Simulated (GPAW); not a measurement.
# Monolayer T-MgBr2: surface electronic structure

Wanted: the bands by layer, the work function or ionisation potential, and valence spectra of monolayer T-MgBr2.

Method: DFT, PBEsol, PAW datasets of GPAW, plane waves, scalar-relativistic, in GPAW 26.7.0.

**1. Set-up**

The cell holds 3 atoms: 2 Br and 1 Mg. Cell: a = 3.810 Å, b = 3.810 Å, c = 18.130 Å, α = 90.0°, β = 90.0°, γ = 120.0°. It derives from MgBr2. How the cell was made: sheets cut from a layered crystal; 1 sheet. Regions: L1, 1 atom (1 Br); L2, 1 atom (1 Mg); L3, 1 atom (1 Br). Vacuum lies along c.

As a file:

```xyz
3
Lattice="3.8100 0.0000 0.0000 -1.9050 3.2996 0.0000 0.0000 0.0000 18.1300" Properties=species:S:1:pos:R:3
Br    0.0000    2.1997   10.6300
Mg    0.0000    0.0000    9.0650
Br    1.9050    1.0999    7.5000
```

**2. Relaxation**

The cut or typed positions aren't at rest, and spectra shift with geometry, so the relaxation comes first.

run.py reads:

```python
import json
import numpy as np
from ase import Atoms
from ase.parallel import paropen
from gpaw import GPAW, PW, FermiDirac, Mixer, MixerDif, setup_paths
from ase.constraints import FixAtoms
from ase.optimize import BFGS

setup_paths.insert(0, '.')
atoms = Atoms(['Br', 'Mg', 'Br'],
              cell=[[3.81, 0.0, 0.0], [-1.905, 3.299557, 0.0], [0.0, 0.0, 18.13]],
              scaled_positions=[[0.333333, 0.666667, 0.586321], [0.0, 0.0, 0.5], [0.666667, 0.333333, 0.413679]],
              pbc=(True, True, True))
params = dict(mode=PW(420),
              xc='PBEsol',
              kpts={'size': (6, 6, 1), 'gamma': True},
              occupations=FermiDirac(0.02),
              nbands=-8,
              maxiter=200,
              txt='gs.txt',
              mixer=Mixer(0.05, 8, 80))
atoms.calc = calc = GPAW(**params)
opt = BFGS(atoms, trajectory='relax.traj', logfile='relax.log')
done = opt.run(fmax=0.03, steps=45)
atoms.get_potential_energy()
ef = calc.get_fermi_level()
nk, ns = len(calc.get_ibz_k_points()), calc.get_number_of_spins()
out = dict(free=atoms.get_potential_energy(force_consistent=True), ef=ef, nel=calc.get_number_of_electrons(), cell=atoms.cell[:], frac=atoms.get_scaled_positions(wrap=False),
           eig=[[calc.get_eigenvalues(k, s) for k in range(nk)] for s in range(ns)], forces=atoms.get_forces(apply_constraint=False), done=bool(done))
out['v'] = calc.get_electrostatic_potential().mean(axis=(0, 1))
with paropen('out.json', 'w') as f:
    json.dump(out, f, default=lambda a: a.tolist())
```

Command:

```bash
gpaw-setup -f PBEsol Br > setup.log
gpaw-setup -f PBEsol Mg > setup.log
OMP_NUM_THREADS=1 mpirun -n 4 gpaw python run.py > run.log
```

Numbers of over 12 decimals in the logs are rounded to 6 here.

Output:

```text
__  _  _
 | _ |_)|_||  |
 |__||  | ||/\| - 26.7.0

units:  Angstrom and eV
cores:  4
OpenMP: True

Versions:

Paths:

Git-hashes:

OMP_NUM_THREADS: 1

Environment variables:
  GPAW_CPUPY:          False
  GPAW_DEBUG:          False
  GPAW_MPI_BACKEND:    cgpaw
  GPAW_MPI_OPTIONS:    None
  GPAW_NO_C_EXTENSION: False
  GPAW_NO_GPU_MPI:     False
  GPAW_TRACE:          False
  GPAW_USE_GPUS:       False

Input parameters:
  mode=PW(ecut=420.0),
  kpts=MonkhorstPack(size=(6, 6, 1), gamma=True),
  maxiter=200,
  mixer=Pulay(name='pulay', nmaxold=8, beta=0.05, weight=80, sigma=0.015, g_ss=None),
  nbands=-8,
  occupations=Occupations(name='fermi-dirac', width=0.02, fixmagmom=False),
  xc=XC(name='PBEsol')

Diagonalizing LCAO Hamiltonian
Converting LCAO to pw mode

         Br

       Mg
             Br

Atoms  # Å, Bohr magnetons
|   | symbol |         x |        y |         z |    initial magnetic moments |
|---|--------|-----------|----------|-----------|-----------------------------|
| 0 |     Br | -0.000002 | 2.199706 | 10.630000 | ( 0.0000,  0.0000,  0.0000) |
| 1 |     Mg |  0.000000 | 0.000000 |  9.065000 | ( 0.0000,  0.0000,  0.0000) |
| 2 |     Br |  1.905002 | 1.099851 |  7.500000 | ( 0.0000,  0.0000,  0.0000) |

Unit cell  # Å
| periodic |         x |        y |         z |   lengths |     angles |
|----------|-----------|----------|-----------|-----------|------------|
|      yes |  3.810000 | 0.000000 |  0.000000 |  3.810000 |  90.000000 |
|      yes | -1.905000 | 3.299557 |  0.000000 |  3.810000 |  90.000000 |
|      yes |  0.000000 | 0.000000 | 18.130000 | 18.130000 | 119.999998 |

Number of symmetries: 2
Symmetry operations  # r_c * U_cc + t_c -> r_c
|   | kind |            matrix            |
|---|------|------------------------------|
| 0 |  E   |  1, 0, 0,  0, 1, 0,  0, 0, 1 |
| 1 |  i   | -1, 0, 0,  0,-1, 0,  0, 0,-1 |

BZ-sampling:
  Number of BZ points: 36
  Number of IBZ points: 20

  Monkhorst-Pack size: [6, 6, 1]
  Monkhorst-Pack shift: [0.083333, 0.083333, 0.0]

K-points  # in reciprocal-cell coordinates
|     |                                coordinates |     weight |
|-----|--------------------------------------------|------------|
|   0 | (  0.00000000,   0.00000000,   0.00000000) | 0.02777778 |
|   1 | (  0.00000000,   0.16666667,   0.00000000) | 0.05555556 |
|   2 | (  0.00000000,   0.33333333,   0.00000000) | 0.05555556 |
|   3 | (  0.00000000,   0.50000000,   0.00000000) | 0.02777778 |
|   4 | (  0.16666667,  -0.33333333,   0.00000000) | 0.05555556 |
|   5 | (  0.16666667,  -0.16666667,   0.00000000) | 0.05555556 |
|   6 | (  0.16666667,   0.00000000,   0.00000000) | 0.05555556 |
|   7 | (  0.16666667,   0.16666667,   0.00000000) | 0.05555556 |
|   8 | (  0.16666667,   0.33333333,   0.00000000) | 0.05555556 |
|   9 | (  0.16666667,   0.50000000,   0.00000000) | 0.05555556 |
| ... |                                            |            |
|  19 | (  0.50000000,   0.50000000,   0.00000000) | 0.02777778 |

Plane wave coefficients: 4495
Cutoff: 420.0 eV

Spin-components: 1 (collinear spins)
Bands:           20
Projectors:      15
Spin-degeneracy: 2
Datatype:        complex128

  Storage: CPU
  Wave functions: 28_345_600 bytes (7_086_400 per core)
  Projectors: 31_180_160 bytes (7_795_040 per core)

Parallelization:
  kpt:    4
  domain: 1
  band:   1

Density:
  Valence electrons: 24.0
  Components: 1
  Grid points: [20 20 90]
  Charge: 0.0  # |e|

Potential:
  Grid points: [20 20 90]

species:
  Br:
    name:    Bromine
    Z:       35.0
    valence: 7
    core:    28
    charge:  0.0  # [|e|]
    compensation charges:
      type: gauss
      rc: 0.35  # [Å]
      lmax: 2
    cutoffs:
      filter: 1.98  # [Å]
      core: 2.38  # [Å]
    projectors
    | kind |    occ | energy [eV] | rcut [Å] |
    |------|--------|-------------|----------|
    |   4s |  2.000 |     -20.120 |    1.111 |
    |   4p |  5.000 |      -7.856 |    1.111 |
    |    s |        |       7.091 |    1.111 |
    |    p |        |      19.355 |    1.111 |
    |    d |        |       0.000 |    1.111 |

    Using partial waves for Br as LCAO basis

  Mg:
    name:    Magnesium
    Z:       12.0
    valence: 10
    core:    2
    charge:  0.0  # [|e|]
    compensation charges:
      type: gauss
      rc: 0.33  # [Å]
      lmax: 2
    cutoffs:
      filter: 1.86  # [Å]
      core: 0.54  # [Å]
    projectors
    | kind |    occ | energy [eV] | rcut [Å] |
    |------|--------|-------------|----------|
    |   2s |  2.000 |     -79.588 |    1.090 |
    |   3s |  2.000 |      -4.679 |    1.090 |
    |   2p |  6.000 |     -46.550 |    1.085 |
    |   3p |  0.000 |      -1.306 |    1.085 |
    |    d |        |       0.000 |    1.037 |

    Using partial waves for Mg as LCAO basis

Reference energy: -147148.398459  # eV

eigensolver:
  PPCG
  Converge bands: occupied
  niter=2

density mixing:
  Pulay-Mixer
  Linear mixing parameters: 0.05
  Old densities: 8
  Fourier metric: weight=80, sigma=0.015

occupation numbers:
  Fermi-Dirac:
    width: 0.0200  # eV

poisson solver:
  ecut: 3360.0  # eV

xc functional:
  name: PBEsol with 2 nearest neighbor stencil

Initialization done in: 2.177 s

convergence criteria:
- Maximum [total energy] change in last 3 cyles: 0.0005 eV / valence electron
- Maximum integral of absolute [dens]ity change: 0.0001 electrons / valence electron
- Maximum integral of absolute [eigenst]ate change: 4e-08 eV^2 / valence electron
maximum number of iterations: 200

SCF iterations
|iter     |     time |      energy | eigst |  dens |
|---------|----------|-------------|-------|-------|
|iter:   1|       0s |  -10.105995 | -0.40 |       |
|iter:   2|       1s |  -10.077568 | -1.89 | -1.34 |
|iter:   3|       1s |   -9.947417 | -1.90 | -1.37 |
|iter:   4|       2s |   -9.945547 | -2.66 | -1.68 |
|iter:   5|       2s |   -9.945403c| -2.56 | -1.77 |
|iter:   6|       3s |   -9.946239c| -3.03 | -2.19 |
|iter:   7|       3s |   -9.944016c| -3.71 | -2.43 |
|iter:   8|       4s |   -9.944007c| -4.57 | -3.15 |
|iter:   9|       4s |   -9.944007c| -5.02 | -3.44 |
|iter:  10|       5s |   -9.944009c| -5.45 | -3.86 |
|iter:  11|       5s |   -9.944009c| -5.87 | -4.10c|
|iter:  12|       6s |   -9.944009c| -6.22 | -4.82c|
|iter:  13|       6s |   -9.944009c| -6.62 | -5.37c|
|iter:  14|       7s |   -9.944009c| -6.96 | -5.74c|
|iter:  15|       7s |   -9.944009c| -7.36 | -5.85c|
|iter:  16|       7s |   -9.944009c| -7.69c| -6.68c|

Converged in 16 steps
SCF loop duration: 7.611 s (0.476 s/step)
Energy contributions relative to reference atoms: (reference = -147148.398459)

Energy contributions:
  Kinetic:          10.004705
  Coulomb:          -9.510657
  Zero:             -0.109415
  External:          0.000000
  Xc:              -10.328642
  Entropy:          -0.000000
  Spinorbit:         0.000000
  ----------------------------
  Free energy:      -9.944009
  Extrapolated:     -9.944009

dipole moment: (-2.733736, -4.734971, -0.000027)  # |e|*Ang

Fermi level: -1.997
Eigenvalues  # (at kpt = [0.000, 0.000, 0.000])
| band index |      eig [eV] | occ [0-2] |
|------------|---------------|-----------|
|          0 |       -78.434 |     2.000 |
|        ... |               |           |
|          4 |       -17.998 |     2.000 |
|          5 |       -17.552 |     2.000 |
|          6 |        -7.370 |     2.000 |
|          7 |        -5.059 |     2.000 |
|          8 |        -4.644 |     2.000 |
|          9 |        -4.644 |     2.000 |
|         10 |        -4.369 |     2.000 |
|         11 |        -4.369 |     2.000 |
|         12 |         0.279 |     0.000 |
|         13 |         1.538 |     0.000 |
|         14 |         2.690 |     0.000 |
|         15 |         2.773 |     0.000 |
|         16 |         3.750 |     0.000 |
|         17 |         4.615 |     0.000 |
|         18 |         4.615 |     0.000 |
|         19 |         4.873 |     0.000 |

Gap: 4.648 eV
Transition (v -> c):
  (s=0, k=0, n=11, [0.00, 0.00, 0.00]) -> (s=0, k=0, n=12, [0.00, 0.00, 0.00])
No difference between direct/indirect transitions

Forces  # eV/Ang
|        x |        y |        z |
|----------|----------|----------|
|  0.00001 | -0.00001 | -0.32889 |  # Br   0
|  0.00000 |  0.00000 |  0.00000 |  # Mg   1
| -0.00001 |  0.00001 |  0.32889 |  # Br   2

Force computation time: 0.062  # s

         Br

       Mg
             Br

Atoms  # Å, Bohr magnetons
|   | symbol |         x |        y |         z |    initial magnetic moments |
|---|--------|-----------|----------|-----------|-----------------------------|
| 0 |     Br | -0.000002 | 2.199706 | 10.625301 | ( 0.0000,  0.0000,  0.0000) |
| 1 |     Mg |  0.000000 | 0.000000 |  9.065000 | ( 0.0000,  0.0000,  0.0000) |
| 2 |     Br |  1.905002 | 1.099851 |  7.504699 | ( 0.0000,  0.0000,  0.0000) |

Unit cell  # Å
| periodic |         x |        y |         z |   lengths |     angles |
|----------|-----------|----------|-----------|-----------|------------|
|      yes |  3.810000 | 0.000000 |  0.000000 |  3.810000 |  90.000000 |
|      yes | -1.905000 | 3.299557 |  0.000000 |  3.810000 |  90.000000 |
|      yes |  0.000000 | 0.000000 | 18.130000 | 18.130000 | 119.999998 |

Initialization done in: 0.163 s

convergence criteria:
- Maximum [total energy] change in last 3 cyles: 0.0005 eV / valence electron
- Maximum integral of absolute [dens]ity change: 0.0001 electrons / valence electron
- Maximum integral of absolute [eigenst]ate change: 4e-08 eV^2 / valence electron
maximum number of iterations: 200

SCF iterations
|iter     |     time |      energy | eigst |  dens |
|---------|----------|-------------|-------|-------|
|iter:   1|       8s |   -9.947614c| -4.38 |       |
|iter:   2|       9s |   -9.947475c| -6.05 | -2.92 |
|iter:   3|       9s |   -9.947053c| -4.76 | -2.99 |
|iter:   4|      10s |   -9.947022c| -6.26 | -3.49 |
|iter:   5|      10s |   -9.946983c| -6.05 | -3.83 |
|iter:   6|      11s |   -9.946979c| -6.91 | -3.75 |
|iter:   7|      11s |   -9.946979c| -7.86c| -4.33c|

Converged in 7 steps
SCF loop duration: 3.160 s (0.451 s/step)
Energy contributions relative to reference atoms: (reference = -147148.398459)

Energy contributions:
  Kinetic:          10.227317
  Coulomb:          -9.693990
  Zero:             -0.109773
  External:          0.000000
  Xc:              -10.370533
  Entropy:          -0.000000
  Spinorbit:         0.000000
  ----------------------------
  Free energy:      -9.946979
  Extrapolated:     -9.946979

dipole moment: (-2.733792, -4.735066, -0.000408)  # |e|*Ang

Fermi level: -1.997
Eigenvalues  # (at kpt = [0.000, 0.000, 0.000])
| band index |      eig [eV] | occ [0-2] |
|------------|---------------|-----------|
|          0 |       -78.425 |     2.000 |
|        ... |               |           |
|          4 |       -18.006 |     2.000 |
|          5 |       -17.554 |     2.000 |
|          6 |        -7.371 |     2.000 |
|          7 |        -5.053 |     2.000 |
|          8 |        -4.653 |     2.000 |
|          9 |        -4.653 |     2.000 |
|         10 |        -4.374 |     2.000 |
|         11 |        -4.374 |     2.000 |
|         12 |         0.289 |     0.000 |
|         13 |         1.536 |     0.000 |
|         14 |         2.689 |     0.000 |
|         15 |         2.770 |     0.000 |
|         16 |         3.747 |     0.000 |
|         17 |         4.608 |     0.000 |
|         18 |         4.608 |     0.000 |
|         19 |         4.868 |     0.000 |

Gap: 4.664 eV
Transition (v -> c):
  (s=0, k=0, n=11, [0.00, 0.00, 0.00]) -> (s=0, k=0, n=12, [0.00, 0.00, 0.00])
No difference between direct/indirect transitions

Forces  # eV/Ang
|        x |        y |        z |
|----------|----------|----------|
|  0.00000 | -0.00000 | -0.31060 |  # Br   0
|  0.00000 |  0.00000 |  0.00000 |  # Mg   1
| -0.00000 |  0.00000 |  0.31060 |  # Br   2

Force computation time: 0.061  # s

         Br

       Mg
             Br

Atoms  # Å, Bohr magnetons
|   | symbol |         x |        y |         z |    initial magnetic moments |
|---|--------|-----------|----------|-----------|-----------------------------|
| 0 |     Br | -0.000001 | 2.199705 | 10.545517 | ( 0.0000,  0.0000,  0.0000) |
| 1 |     Mg | -0.000000 | 0.000000 |  9.065000 | ( 0.0000,  0.0000,  0.0000) |
| 2 |     Br |  1.905001 | 1.099852 |  7.584483 | ( 0.0000,  0.0000,  0.0000) |

Unit cell  # Å
| periodic |         x |        y |         z |   lengths |     angles |
|----------|-----------|----------|-----------|-----------|------------|
|      yes |  3.810000 | 0.000000 |  0.000000 |  3.810000 |  90.000000 |
|      yes | -1.905000 | 3.299557 |  0.000000 |  3.810000 |  90.000000 |
|      yes |  0.000000 | 0.000000 | 18.130000 | 18.130000 | 119.999998 |

Initialization done in: 0.162 s

convergence criteria:
- Maximum [total energy] change in last 3 cyles: 0.0005 eV / valence electron
- Maximum integral of absolute [dens]ity change: 0.0001 electrons / valence electron
- Maximum integral of absolute [eigenst]ate change: 4e-08 eV^2 / valence electron
maximum number of iterations: 200

SCF iterations
|iter     |     time |      energy | eigst |  dens |
|---------|----------|-------------|-------|-------|
|iter:   1|      11s |  -10.134245 | -1.96 |       |
|iter:   2|      12s |  -10.096437 | -3.32 | -1.70 |
|iter:   3|      12s |   -9.978555 | -2.21 | -1.78 |
|iter:   4|      13s |   -9.973148 | -4.18 | -2.27 |
|iter:   5|      13s |   -9.960029 | -3.34 | -2.40 |
|iter:   6|      14s |   -9.959251 | -4.58 | -2.50 |
|iter:   7|      14s |   -9.958991c| -4.91 | -2.81 |
|iter:   8|      15s |   -9.958976c| -5.79 | -3.20 |
|iter:   9|      15s |   -9.958956c| -5.91 | -3.37 |
|iter:  10|      16s |   -9.958956c| -7.61c| -4.09c|

Converged in 10 steps
SCF loop duration: 4.891 s (0.489 s/step)
Energy contributions relative to reference atoms: (reference = -147148.398459)

Energy contributions:
  Kinetic:          14.052640
  Coulomb:         -12.785958
  Zero:             -0.118376
  External:          0.000000
  Xc:              -11.107263
  Entropy:          -0.000000
  Spinorbit:         0.000000
  ----------------------------
  Free energy:      -9.958956
  Extrapolated:     -9.958956

dipole moment: (-2.733921, -4.735291, 0.000026)  # |e|*Ang

Fermi level: -1.997
Eigenvalues  # (at kpt = [0.000, 0.000, 0.000])
| band index |      eig [eV] | occ [0-2] |
|------------|---------------|-----------|
|          0 |       -78.286 |     2.000 |
|        ... |               |           |
|          4 |       -18.149 |     2.000 |
|          5 |       -17.575 |     2.000 |
|          6 |        -7.384 |     2.000 |
|          7 |        -4.940 |     2.000 |
|          8 |        -4.817 |     2.000 |
|          9 |        -4.817 |     2.000 |
|         10 |        -4.460 |     2.000 |
|         11 |        -4.460 |     2.000 |
|         12 |         0.456 |     0.000 |
|         13 |         1.520 |     0.000 |
|         14 |         2.681 |     0.000 |
|         15 |         2.723 |     0.000 |
|         16 |         3.712 |     0.000 |
|         17 |         4.488 |     0.000 |
|         18 |         4.489 |     0.000 |
|         19 |         4.793 |     0.000 |

Gap: 4.916 eV
Transition (v -> c):
  (s=0, k=0, n=11, [0.00, 0.00, 0.00]) -> (s=0, k=0, n=12, [0.00, 0.00, 0.00])
No difference between direct/indirect transitions

Forces  # eV/Ang
|        x |        y |        z |
|----------|----------|----------|
|  0.00000 | -0.00000 |  0.17036 |  # Br   0
|  0.00000 |  0.00000 |  0.00000 |  # Mg   1
| -0.00000 |  0.00000 | -0.17036 |  # Br   2

Force computation time: 0.063  # s

         Br

       Mg
             Br

Atoms  # Å, Bohr magnetons
|   | symbol |         x |         y |         z |    initial magnetic moments |
|---|--------|-----------|-----------|-----------|-----------------------------|
| 0 |     Br | -0.000001 |  2.199705 | 10.573777 | ( 0.0000,  0.0000,  0.0000) |
| 1 |     Mg | -0.000000 | -0.000000 |  9.065000 | ( 0.0000,  0.0000,  0.0000) |
| 2 |     Br |  1.905001 |  1.099852 |  7.556223 | ( 0.0000,  0.0000,  0.0000) |

Unit cell  # Å
| periodic |         x |        y |         z |   lengths |     angles |
|----------|-----------|----------|-----------|-----------|------------|
|      yes |  3.810000 | 0.000000 |  0.000000 |  3.810000 |  90.000000 |
|      yes | -1.905000 | 3.299557 |  0.000000 |  3.810000 |  90.000000 |
|      yes |  0.000000 | 0.000000 | 18.130000 | 18.130000 | 119.999998 |

Initialization done in: 0.166 s

convergence criteria:
- Maximum [total energy] change in last 3 cyles: 0.0005 eV / valence electron
- Maximum integral of absolute [dens]ity change: 0.0001 electrons / valence electron
- Maximum integral of absolute [eigenst]ate change: 4e-08 eV^2 / valence electron
maximum number of iterations: 200

SCF iterations
|iter     |     time |      energy | eigst |  dens |
|---------|----------|-------------|-------|-------|
|iter:   1|      17s |   -9.983393 | -2.88 |       |
|iter:   2|      17s |   -9.979096 | -4.42 | -2.18 |
|iter:   3|      18s |   -9.965536 | -3.20 | -2.25 |
|iter:   4|      18s |   -9.964839 | -4.61 | -2.73 |
|iter:   5|      19s |   -9.963392c| -4.46 | -3.05 |
|iter:   6|      19s |   -9.963354c| -5.01 | -3.01 |
|iter:   7|      20s |   -9.963280c| -5.21 | -3.27 |
|iter:   8|      20s |   -9.963277c| -6.61 | -3.69 |
|iter:   9|      21s |   -9.963277c| -7.49c| -4.32c|

Converged in 9 steps
SCF loop duration: 4.348 s (0.483 s/step)
Energy contributions relative to reference atoms: (reference = -147148.398459)

Energy contributions:
  Kinetic:          12.612396
  Coulomb:         -11.619226
  Zero:             -0.115164
  External:          0.000000
  Xc:              -10.841283
  Entropy:          -0.000000
  Spinorbit:         0.000000
  ----------------------------
  Free energy:      -9.963277
  Extrapolated:     -9.963277

dipole moment: (-2.733861, -4.735187, 0.000142)  # |e|*Ang

Fermi level: -1.997
Eigenvalues  # (at kpt = [0.000, 0.000, 0.000])
| band index |      eig [eV] | occ [0-2] |
|------------|---------------|-----------|
|          0 |       -78.331 |     2.000 |
|        ... |               |           |
|          4 |       -18.094 |     2.000 |
|          5 |       -17.567 |     2.000 |
|          6 |        -7.377 |     2.000 |
|          7 |        -4.978 |     2.000 |
|          8 |        -4.755 |     2.000 |
|          9 |        -4.755 |     2.000 |
|         10 |        -4.428 |     2.000 |
|         11 |        -4.428 |     2.000 |
|         12 |         0.403 |     0.000 |
|         13 |         1.528 |     0.000 |
|         14 |         2.684 |     0.000 |
|         15 |         2.741 |     0.000 |
|         16 |         3.724 |     0.000 |
|         17 |         4.534 |     0.000 |
|         18 |         4.534 |     0.000 |
|         19 |         4.820 |     0.000 |

Gap: 4.830 eV
Transition (v -> c):
  (s=0, k=0, n=11, [0.00, 0.00, 0.00]) -> (s=0, k=0, n=12, [0.00, 0.00, 0.00])
No difference between direct/indirect transitions

Forces  # eV/Ang
|        x |        y |        z |
|----------|----------|----------|
|  0.00002 | -0.00001 | -0.01135 |  # Br   0
|  0.00000 |  0.00000 |  0.00000 |  # Mg   1
| -0.00002 |  0.00001 |  0.01135 |  # Br   2

Force computation time: 0.061  # s
```

Run time: 25 s. Hardware: 4 MPI ranks of Intel Xeon Platinum 8488C (Sapphire Rapids), shared host.

(Part 1 of 3 ends here.)

[Logs are printed without paths, hosts, clocks, repeated set-up lines and the standing remarks that a program may print on its own settings, such as how far it seeks lower states.]

[Hosts, paths, dates, database ids (printed as entryN), source tags and the programs' standing remarks are cut or masked in the printed files.]

[Maps of the electrostatic potential energy from the unnamed code leave out the sawtooth potential of an applied field or a dipole correction, so their vacuum need not be flat; work functions include it.]
